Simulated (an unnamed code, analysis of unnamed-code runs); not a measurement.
# MgH2 (P4_2/mnm), nudged elastic band: V_H hop (2.7 Å) (q = 0)

How high is the barrier when H changes place in MgH2 (P4_2/mnm)? The case: V_H hop (2.7 Å), charge 0, in a cell of 72 host atoms with 1 H taken out.

Calculated with the unnamed code; plane-wave PAW DFT, PBEsol; nudged elastic band between two relaxed defect structures.

## 1. The structure

The cell holds 71 atoms: 24 Mg and 47 H. Cell: a = 8.954 Å, b = 8.954 Å, c = 9.023 Å, α = 90.0°, β = 90.0°, γ = 90.0°. It derives from MgH2 (space group P4_2/mnm). Nearest the centre at fractional (0.375, 0.723, 0.583): Mg25 at 1.37 Å, H32 at 1.37 Å, H34 at 2.22 Å, Mg67 at 2.41 Å, H27 at 2.53 Å, Mg30 at 2.53 Å, H33 at 2.53 Å, H65 at 2.67 Å.

The cell's shortest repeat is 9.0 Å.

## 2. Relaxation of the start point, charge 0

The ends come first: from an unrelaxed start the top is counted from too high an energy, and the barrier comes out too low. Small random displacements break the symmetry of the ideal sites, so that the defect can distort if it gains by it. The cell holds an odd number of electrons, so the run is spin-polarised with the moment held at 1 μB.

File q0_M1.start/input.yaml:

```yaml
crystal:
  lattice:
    - [8.95437031, 0.0, 0.0]
    - [0.0, 8.95437031, 0.0]
    - [0.0, 0.0, 9.0232221]
  atoms:
    - { symbol: Mg, position: [0.25, 0.25, 0.16666667] }
    - { symbol: Mg, position: [0.0, 0.0, 0.0] }
    - { symbol: H, position: [0.34777188, 0.34777188, 0.0] }
    - { symbol: H, position: [0.40222812, 0.09777188, 0.16666667] }
    - { symbol: H, position: [0.15222812, 0.15222812, 0.0] }
    - { symbol: H, position: [0.09777188, 0.40222812, 0.16666667] }
    - { symbol: Mg, position: [0.25, 0.25, 0.5] }
    - { symbol: Mg, position: [0.0, 0.0, 0.33333333] }
    - { symbol: H, position: [0.34777188, 0.34777188, 0.33333333] }
    - { symbol: H, position: [0.40222812, 0.09777188, 0.5] }
    - { symbol: H, position: [0.15222812, 0.15222812, 0.33333333] }
    - { symbol: H, position: [0.09777188, 0.40222812, 0.5] }
    - { symbol: Mg, position: [0.25, 0.25, 0.83333333] }
    - { symbol: Mg, position: [0.0, 0.0, 0.66666667] }
    - { symbol: H, position: [0.34777188, 0.34777188, 0.66666667] }
    - { symbol: H, position: [0.40222812, 0.09777188, 0.83333333] }
    - { symbol: H, position: [0.15222812, 0.15222812, 0.66666667] }
    - { symbol: H, position: [0.09777188, 0.40222812, 0.83333333] }
    - { symbol: Mg, position: [0.25, 0.75, 0.16666667] }
    - { symbol: Mg, position: [0.0, 0.5, 0.0] }
    - { symbol: H, position: [0.34777188, 0.84777188, 0.0] }
    - { symbol: H, position: [0.40222812, 0.59777188, 0.16666667] }
    - { symbol: H, position: [0.15222812, 0.65222812, 0.0] }
    - { symbol: H, position: [0.09777188, 0.90222812, 0.16666667] }
    - { symbol: Mg, position: [0.25, 0.75, 0.5] }
    - { symbol: Mg, position: [0.0, 0.5, 0.33333333] }
    - { symbol: H, position: [0.34777188, 0.84777188, 0.33333333] }
    - { symbol: H, position: [0.15222812, 0.65222812, 0.33333333] }
    - { symbol: H, position: [0.09777188, 0.90222812, 0.5] }
    - { symbol: Mg, position: [0.25, 0.75, 0.83333333] }
    - { symbol: Mg, position: [0.0, 0.5, 0.66666667] }
    - { symbol: H, position: [0.34777188, 0.84777188, 0.66666667] }
    - { symbol: H, position: [0.40222812, 0.59777188, 0.83333333] }
    - { symbol: H, position: [0.15222812, 0.65222812, 0.66666667] }
    - { symbol: H, position: [0.09777188, 0.90222812, 0.83333333] }
    - { symbol: Mg, position: [0.75, 0.25, 0.16666667] }
    - { symbol: Mg, position: [0.5, 0.0, 0.0] }
    - { symbol: H, position: [0.84777188, 0.34777188, 0.0] }
    - { symbol: H, position: [0.90222812, 0.09777188, 0.16666667] }
    - { symbol: H, position: [0.65222812, 0.15222812, 0.0] }
    - { symbol: H, position: [0.59777188, 0.40222812, 0.16666667] }
    - { symbol: Mg, position: [0.75, 0.25, 0.5] }
    - { symbol: Mg, position: [0.5, 0.0, 0.33333333] }
    - { symbol: H, position: [0.84777188, 0.34777188, 0.33333333] }
    - { symbol: H, position: [0.90222812, 0.09777188, 0.5] }
    - { symbol: H, position: [0.65222812, 0.15222812, 0.33333333] }
    - { symbol: H, position: [0.59777188, 0.40222812, 0.5] }
    - { symbol: Mg, position: [0.75, 0.25, 0.83333333] }
    - { symbol: Mg, position: [0.5, 0.0, 0.66666667] }
    - { symbol: H, position: [0.84777188, 0.34777188, 0.66666667] }
    - { symbol: H, position: [0.90222812, 0.09777188, 0.83333333] }
    - { symbol: H, position: [0.65222812, 0.15222812, 0.66666667] }
    - { symbol: H, position: [0.59777188, 0.40222812, 0.83333333] }
    - { symbol: Mg, position: [0.75, 0.75, 0.16666667] }
    - { symbol: Mg, position: [0.5, 0.5, 0.0] }
    - { symbol: H, position: [0.84777188, 0.84777188, 0.0] }
    - { symbol: H, position: [0.90222812, 0.59777188, 0.16666667] }
    - { symbol: H, position: [0.65222812, 0.65222812, 0.0] }
    - { symbol: H, position: [0.59777188, 0.90222812, 0.16666667] }
    - { symbol: Mg, position: [0.75, 0.75, 0.5] }
    - { symbol: Mg, position: [0.5, 0.5, 0.33333333] }
    - { symbol: H, position: [0.84777188, 0.84777188, 0.33333333] }
    - { symbol: H, position: [0.90222812, 0.59777188, 0.5] }
    - { symbol: H, position: [0.65222812, 0.65222812, 0.33333333] }
    - { symbol: H, position: [0.59777188, 0.90222812, 0.5] }
    - { symbol: Mg, position: [0.75, 0.75, 0.83333333] }
    - { symbol: Mg, position: [0.5, 0.5, 0.66666667] }
    - { symbol: H, position: [0.84777188, 0.84777188, 0.66666667] }
    - { symbol: H, position: [0.90222812, 0.59777188, 0.83333333] }
    - { symbol: H, position: [0.65222812, 0.65222812, 0.66666667] }
    - { symbol: H, position: [0.59777188, 0.90222812, 0.83333333] }
basis:
  ecutwfc: 420
  xc_grid: 2
hamiltonian:
  xc: pbesol
kpoints:
  mp_grid: { grid: [1, 1, 1], shift: [0.25, 0.25, 0.25] }
magnetization:
  spin_polarized: true
  initial_magnetization: 1
  spin_locking: { lock_magnetization: hard }
scf:
  occupations: { method: fixed }
  max_iter: 100
output:
  forces: true
relax:
  f_tol: 0.02
  max_steps: 70
  random_displacement: { amplitude: 0.03, seed: 2723 }
```

The run is started by

```bash
> dft run input.yaml --threads 4 --pin off --max-ram 7536MiB --backend cpu --events-out ev --progress --plain --runs-dir out
```

Numbers of over 12 decimals in the logs are rounded to 6 here.

Output:

```text
[... repeated set-up lines and file paths are left out, and long positions are rounded to six places ...]
The last accepted step is kept in <dir> (removed where the run ends without a failure and the disk answers)
Engine: dft, aarch64-unknown-linux-gnu
Pseudopotentials: kind: paw
Pseudopotential: Mg, paw, valence charge 10, recommended cutoff 420 eV (normal), Mg.paw
Pseudopotential: H, paw, valence charge 1, recommended cutoff 420 eV (normal), H.paw
Functional definition: PBEsol
  exchange = pbesol_x
  correlation = pbesol_c
Crystal: 71 atoms, lattice volume = 723.489 Å³
Basis set: ecut = 420 eV, 14111 PW (Γ), exchange–correlation on 120×120×128 points (8 copies of the dense FFT grid, shifted against one another)
Bands: 215, of which v1, the nominal top of the filled ones, is band 144 counted from 1 (143 counted from 0)
Symmetry: 1 space group operations
k-points: 1
Non-local potential: Mg, projectors of the file, l = 0: 3, l = 1: 2, l = 2: 1
Non-local potential: H, projectors of the file, l = 0: 2, l = 1: 1
PAW form: soft (Blöchl's): semilocal exchange-correlation on the pseudo side does not see the compensation charge
PAW frozen core: Mg, regenerated for the run's functional, and the local potential with it (the file was generated under x = pbe(κ = 0.804, μ = 0.219515), c = pbe(β = 0.066725))
PAW one-centre angular grid: Mg, 110 points (default); XC on 64 Gauss nodes
PAW one-centre angular grid: H, 110 points (default); XC on 64 Gauss nodes
Initial density: superposition of atomic densities (chi_scale 0.1, normalization cell, long waves kept (reshape's long-wave potential 0.02 eV rms))
Starting moments: Σ|m| = 1 μB on 71 of 71 sites
Initial wavefunctions: pseudopotential atomic-orbital guess
Functional: x = pbesol(κ = 0.804, μ = 0.123457), c = pbesol(β = 0.046)
SCF iter   1: F=—  HF=-46651.081524 eV  |F-HF|=—  |Δ(HF+E_count)|=         —  Δρ=3.94e-2 (↑3.92e-2 ↓3.94e-2)  dr2=4.02e1  dr2_m=4.91e-2  M=1.000 μB ∫|m|=1.014 μB  β_m=0.30  ethr=3.10e-3  ⟨swp⟩=4.0  Hψ=1413  notcnv=0  defer=132
preconditioner: auto → Resta (q_TF=auto, 2.339 Å⁻¹)  ε∞=2.5  [insulator: Δε(μ)=0.816 eV  Ē_g=11.146 eV  n_scr=170 (ndim 8)  ℏωp=13.5 eV  f_vac=0.000  ε∞_Penn≈2.5]
spin=Collinear: Resta preconditioning applied to the charge; magnetization (m = ρ↑ − ρ↓) channel mixes plain (no charge-response kernel on spin).
SCF iter   2: F=—  HF=-46643.097983 eV  |F-HF|=—  |Δ(HF+E_count)|=    7.98e0  Δρ=2.64e-2 (↑2.61e-2 ↓2.64e-2)  dr2=1.89e1  dr2_m=2.89e-2  M=1.000 μB ∫|m|=1.013 μB  β_m=0.62  ethr=3.10e-3  ⟨swp⟩=2.0  Hψ=456  notcnv=0  defer=136
SCF iter   3: F=—  HF=-46636.288970 eV  |F-HF|=—  |Δ(HF+E_count)|=    6.81e0  Δρ=2.59e-3 (↑2.59e-3 ↓2.50e-3)  dr2=9.58e-2  dr2_m=6.40e-4  M=1.000 μB ∫|m|=1.030 μB  β_m=0.68  ethr=3.10e-3  ⟨swp⟩=3.0  Hψ=410  notcnv=0  defer=132
SCF iter   4: F=—  HF=-46636.326018 eV  |F-HF|=—  |Δ(HF+E_count)|=   3.70e-2  Δρ=9.32e-4 (↑9.32e-4 ↓9.01e-4)  dr2=1.06e-2  dr2_m=6.10e-5  M=1.000 μB ∫|m|=1.034 μB  β_m=0.80  ethr=3.34e-5  ⟨swp⟩=3.5  Hψ=691  notcnv=0  defer=138
SCF iter   5: F=—  HF=-46636.334004 eV  |F-HF|=—  |Δ(HF+E_count)|=   7.99e-3  Δρ=7.44e-5 (↑7.25e-5 ↓7.44e-5)  dr2=1.09e-4  dr2_m=3.95e-7  M=1.000 μB ∫|m|=1.035 μB  β_m=0.89  ethr=3.69e-6  ⟨swp⟩=2.5  Hψ=398  notcnv=0  defer=139
SCF iter   6: F=—  HF=-46636.334112 eV  |F-HF|=—  |Δ(HF+E_count)|=   1.08e-4  Δρ=1.53e-5 (↑1.45e-5 ↓1.53e-5)  dr2=7.81e-6  dr2_m=8.75e-8  M=1.000 μB ∫|m|=1.035 μB  β_m=0.95  ethr=3.78e-8  ⟨swp⟩=2.0  Hψ=394  notcnv=0  defer=133
SCF iter   7: F=-46636.334118 eV  HF=-46636.334118 eV  |F-HF|=8.13e-8  |Δ(HF+E_count)|=   5.96e-6  Δρ=3.14e-6 (↑3.01e-6 ↓3.14e-6)  dr2=4.96e-7  dr2_m=3.11e-9  M=1.000 μB ∫|m|=1.035 μB  ethr=2.72e-9  ⟨swp⟩=3.5  Hψ=1014  notcnv=0
SCF 1 converged in 7 iterations: F = -46636.334118 eV  dr2 = 4.96e-7
  greatest PAW one-centre occupation: 1.000 electrons in one spin orbital (limit 2), on the Mg atom at site 41 (counted from 0), in its partial waves of l = 0
relax step   1: F+E_penalty+E_count = -46636.33411830 eV  Δ(F+E_penalty+E_count) = +0.000e0 eV  max|allowed force component| = 2.883e-1 eV/Å  Δτ_max = 0.0000 Å  (7 SCF iters, dr2 threshold 1.00e-5 eV, accepted)
[... the SCF cycles and remarks between the steps are left out from here to the last step ...]
relax step   2: F+E_penalty+E_count = -46636.43104955 eV  Δ(F+E_penalty+E_count) = -9.693e-2 eV  max|allowed force component| = 2.355e-1 eV/Å  Δτ_max = 0.0814 Å  (5 SCF iters, dr2 threshold 5.19e-6 eV, accepted)
relax step   3: F+E_penalty+E_count = -46636.49165844 eV  Δ(F+E_penalty+E_count) = -6.061e-2 eV  max|allowed force component| = 7.295e-3 eV/Å  Δτ_max = 0.0375 Å  (5 SCF iters, dr2 threshold 3.47e-6 eV, accepted)
iter 1 solved again at ethr=8.36e-11 eV; its pass at ethr=3.10e-3 eV (dr2=2.40e-7 eV) is discarded
SCF iter   1: F=—  HF=-46636.491658 eV  |F-HF|=—  |Δ(HF+E_count)|=         —  Δρ=2.79e-6 (↑2.67e-6 ↓2.79e-6)  dr2=2.40e-7  dr2_m=1.34e-9  M=1.000 μB ∫|m|=1.035 μB  β_m=0.30  ethr=8.36e-11  ⟨swp⟩=1.0  Hψ=1005  notcnv=0  defer=132
SCF iter   2: F=—  HF=-46636.491658 eV  |F-HF|=—  |Δ(HF+E_count)|=   4.62e-8  Δρ=2.09e-6 (↑1.99e-6 ↓2.09e-6)  dr2=1.39e-7  dr2_m=8.56e-10  M=1.000 μB ∫|m|=1.035 μB  β_m=0.65  ethr=8.36e-11  ⟨swp⟩=1.5  Hψ=299  notcnv=0  defer=132
SCF iter   3: F=-46636.491658 eV  HF=-46636.491658 eV  |F-HF|=2.26e-9  |Δ(HF+E_count)|=   8.99e-8  Δρ=3.35e-7 (↑3.17e-7 ↓3.35e-7)  dr2=4.07e-9  dr2_m=3.88e-11  M=1.000 μB ∫|m|=1.035 μB  ethr=3.48e-11  ⟨swp⟩=3.0  Hψ=1006  notcnv=0
SCF 4 converged in 3 iterations: F = -46636.491658 eV  dr2 = 4.07e-9
relax step   4: F+E_penalty+E_count = -46636.49165849 eV  Δ(F+E_penalty+E_count) = -5.156e-8 eV  max|allowed force component| = 7.249e-3 eV/Å  Δτ_max = 0.0000 Å  (3 SCF iters, accepted)
SCF converged after 3 iterations
Magnetization: 1.0000 μB (144.0000 up, 143.0000 down)
Absolute magnetization: 1.0346 μB (∫|ρ↑−ρ↓|, with the PAW one-centre terms)
Spin contamination: 0.0021 ħ² per cell (⟨S²⟩ above its minimum at these occupations)
Per-site moments (μB) at R_I (Å): [(0.000964449, 0.795318), (0.00044322, 0.793813), (0.000582037, 0.796224), [... 68 left out ...]
Free energy (F): -46636.491658 eV
Harris-Foulkes:  -46636.491658 eV  (|F-HF|=2.26e-9)
Internal energy: -46636.491658 eV  (E = F + TS)
E sigma→0 (E₀):  -46636.491658 eV
Fermi energy:    4.138946 (↑ 4.138946, ↓ 1.930930) eV
--- Per-component energies (eV) ---
  E_band       = -8954.461649
  E_kinetic    = 2468.353075
  E_local      = -41241.462183  (includes V_loc(G=0)·N_el)
  E_nonlocal   = 2364.743276
  E_hartree    = 14779.719450
  E_xc         = -1111.662878
  E_vxc        = -1444.802897  (∫ρ·V_xc dr)
  E_paw        = -6766.370525  (= ΣΔE_a)
  E_vpaw       = -660.671198  (= ΣTr[D̂ρ^β])
  E_aug_tail   = -0.060410  (compensation charges beyond the density's cutoff)
  E_ewald      = -17131.164157
  E_core_change = 1.412694  (= ΣΔE_core)
  E_smearing   = -0.000000  (= −TS)
  E_closure    = -0.000000  (closes the sum)
  Σ components = -46636.491658   (vs F -46636.491658, Δ=0.00e0)
--- Forces (eV/Å), atoms counted from 1 ---
  atom   1  Mg    -0.00004215     0.00113337    -0.00215266
  atom   2  Mg    -0.00143633    -0.00037812     0.00020237
  [... 22 atoms left out ...]
  atom  25  Mg     0.00309405    -0.00394728     0.00158371
  [... 1 atom left out ...]
  atom  27  H      0.00215001    -0.00185459     0.00138577
  [... 2 atoms left out ...]
  atom  30  Mg     0.00286288     0.00101369    -0.00071154
  [... 1 atom left out ...]
  atom  32  H      0.00083536    -0.00213667    -0.00126341
  atom  33  H     -0.00077086    -0.00094105    -0.00152922
  atom  34  H      0.00096931    -0.00039803    -0.00036718
  [... 14 atoms left out ...]
  atom  49  Mg     0.00216217    -0.00007972     0.00052290
  [... 15 atoms left out ...]
  atom  65  H      0.00158924     0.00184755     0.00361680
  [... 1 atom left out ...]
  atom  67  Mg    -0.00062350     0.00027699    -0.00496542
  [... 2 atoms left out ...]
  atom  70  H     -0.00724901     0.00191452    -0.00275263
  [... 1 atom left out ...]
  max |Σ_I F_I| component: 2.10e-5 eV/Å
--- Relaxed structure (4 steps of the walk, 4 accepted, 0 SCFs on fresh bases) ---
  F+E_penalty+E_count = -46636.49165849 eV   max|allowed force component| = 7.249e-3 eV/Å
  atoms:
    - { symbol: Mg, position: [0.249181, 0.250609, 0.166462] }
    - { symbol: Mg, position: [0.000430, 0.000482, -2.3843047188518245e-5] }
    [... 22 atoms left out ...]
    - { symbol: Mg, position: [0.251082, 0.749696, 0.499746] }
    [... 1 atom left out ...]
    - { symbol: H, position: [0.348929, 0.847310, 0.333371] }
    [... 2 atoms left out ...]
    - { symbol: Mg, position: [0.250171, 0.750180, 0.833115] }
    [... 1 atom left out ...]
    - { symbol: H, position: [0.349064, 0.847217, 0.666323] }
    - { symbol: H, position: [0.402219, 0.598444, 0.834362] }
    - { symbol: H, position: [0.153697, 0.651345, 0.666025] }
    [... 14 atoms left out ...]
    - { symbol: Mg, position: [0.499525, 0.001364, 0.666379] }
    [... 15 atoms left out ...]
    - { symbol: H, position: [0.597866, 0.904589, 0.499801] }
    [... 1 atom left out ...]
    - { symbol: Mg, position: [0.499674, 0.500967, 0.668359] }
    [... 2 atoms left out ...]
    - { symbol: H, position: [0.650573, 0.654259, 0.666999] }
    [... 1 atom left out ...]
```

The job ended after 25 s (4 threads of Arm Neoverse V2, shared host; peak memory 1.5 GiB).

The steps of the relaxation:

```
step  energy less that of the first step (eV)  largest force component (eV/Å)
   1                                   0.0000                          0.2883
   2                                  -0.0969                          0.2355
   3                                  -0.1575                          0.0073
   4                                  -0.1575                          0.0072
```

The atoms that moved most (Å, from the sites as typed, ahead of the random displacement, the mean shift of all atoms taken out):

```
atom      dx      dy      dz  length
 H47  -0.024   0.021  -0.001   0.031
  H9  -0.016   0.019  -0.004   0.026
 H28   0.016  -0.017   0.001   0.023
 H34   0.015  -0.016  -0.004   0.023
 H32   0.014  -0.013  -0.002   0.019
Mg61  -0.001   0.002  -0.018   0.018
 H12  -0.017  -0.006   0.001   0.018
 H27   0.012  -0.012   0.002   0.018
```

Neighbours of H32 at the end:

```
atom  distance (Å)
Mg49         1.929
Mg25         1.947
Mg30         1.950
 H34         2.477
 H71         2.734
 H65         2.736
 H33         2.736
 H29         2.743
 H16         2.750
 H35         2.752
 H10         2.756
```

Numbers from this step:

```
free energy                                                                                       : -46636.4917 eV
total moment                                                                                      : 1 μB
integral of the absolute spin density                                                             : 1.035 μB
spin contamination                                                                                : 0.002144
r.m.s. move of the farther half of the atoms                                                      : 0.005866 Å
largest move from the ideal geometry of this structure, a common shift of the far atoms taken out : 0.02969 Å
```

The relaxation gained 0.158 eV and ended with a largest force component of 0.0072 eV/Å.

[end of part 1 of 4]

[Logs are printed without paths, hosts, clocks, repeated set-up lines and the standing remarks that a program may print on its own settings, such as how far it seeks lower states.]

[Hosts, paths, dates, database ids (printed as entryN), source tags and the programs' standing remarks are cut or masked in the printed files.]
